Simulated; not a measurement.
InAs (F-43m), computed twice by G0W0.

The database entry behind the starting cell differs from later determinations by our own check (about 0.4 % short), so it need not match the best structure at ambient conditions.

It takes space group F-43m (No. 216, cubic). The conventional cell has a = 6.036 Å, b = 6.036 Å, c = 6.036 Å, α = 90.00°, β = 90.00°, γ = 90.00°. Nearest to In lie 4 As at 2.61 Å. Nearest to As lie 4 In at 2.61 Å. Farther neighbours are not listed.

```cif
data_structure
_symmetry_space_group_name_H-M 'P 1'
_symmetry_Int_Tables_number 1
_cell_length_a 4.2681
_cell_length_b 4.2681
_cell_length_c 4.2681
_cell_angle_alpha 60.000
_cell_angle_beta 60.000
_cell_angle_gamma 60.000
_cell_volume 54.98
loop_
_atom_site_label
_atom_site_type_symbol
_atom_site_fract_x
_atom_site_fract_y
_atom_site_fract_z
_atom_site_occupancy
In1 In 0.00000 0.00000 0.00000 1
As2 As 0.25000 0.25000 0.25000 1
```

The cell and positions come from the Crystallography Open Database and are kept as given unless a step says otherwise.

The first (start r2SCAN, 8×8×8 mesh, 229 empty bands, screening to 150 eV, hard PAW files; 1 × NVIDIA H100 80GB HBM3 (shared by 6 runs) with 3 threads of AMD EPYC 7R13 (Zen 3), shared host) gave, on its mesh: starting gap 0.28 eV, G0W0 gap 0.51 eV, RPA ε∞ (mean) 77.05, 2 min.

The second changes mesh from 8×8×8 to 10×10×10. What does it give?

It gave: starting gap 0.28 eV, G0W0 gap 0.52 eV, RPA ε∞ (mean) 44.52, 4.2 min. The G0W0 gap moves by +0.01 eV, +0.0004 eV from the start and +0.01 eV from the correction. Σc changes by −0.05 eV at the valence top and +0.12 eV at the conduction bottom, and Σx − Vxc between them by −0.16 eV.

Limits: not at the basis limit; mesh may overstate the screening; no spin-orbit coupling.

[Paths, hosts, dates, memory and timing lines, banners, echoed tables and standing remarks are left out of the program output.]

[Logs are printed without paths, hosts, clocks, repeated set-up lines and the standing remarks that a program may print on its own settings, such as how far it seeks lower states.]

[Runs of the session that timed out or met a known fault of the program may be left out.]

[Cells called generated may have been cut or substituted from an entry of the Crystallography Open Database or the Materials Project.]

[Hosts, paths, dates, database ids (printed as entryN), source tags and the programs' standing remarks are cut or masked in the printed files.]
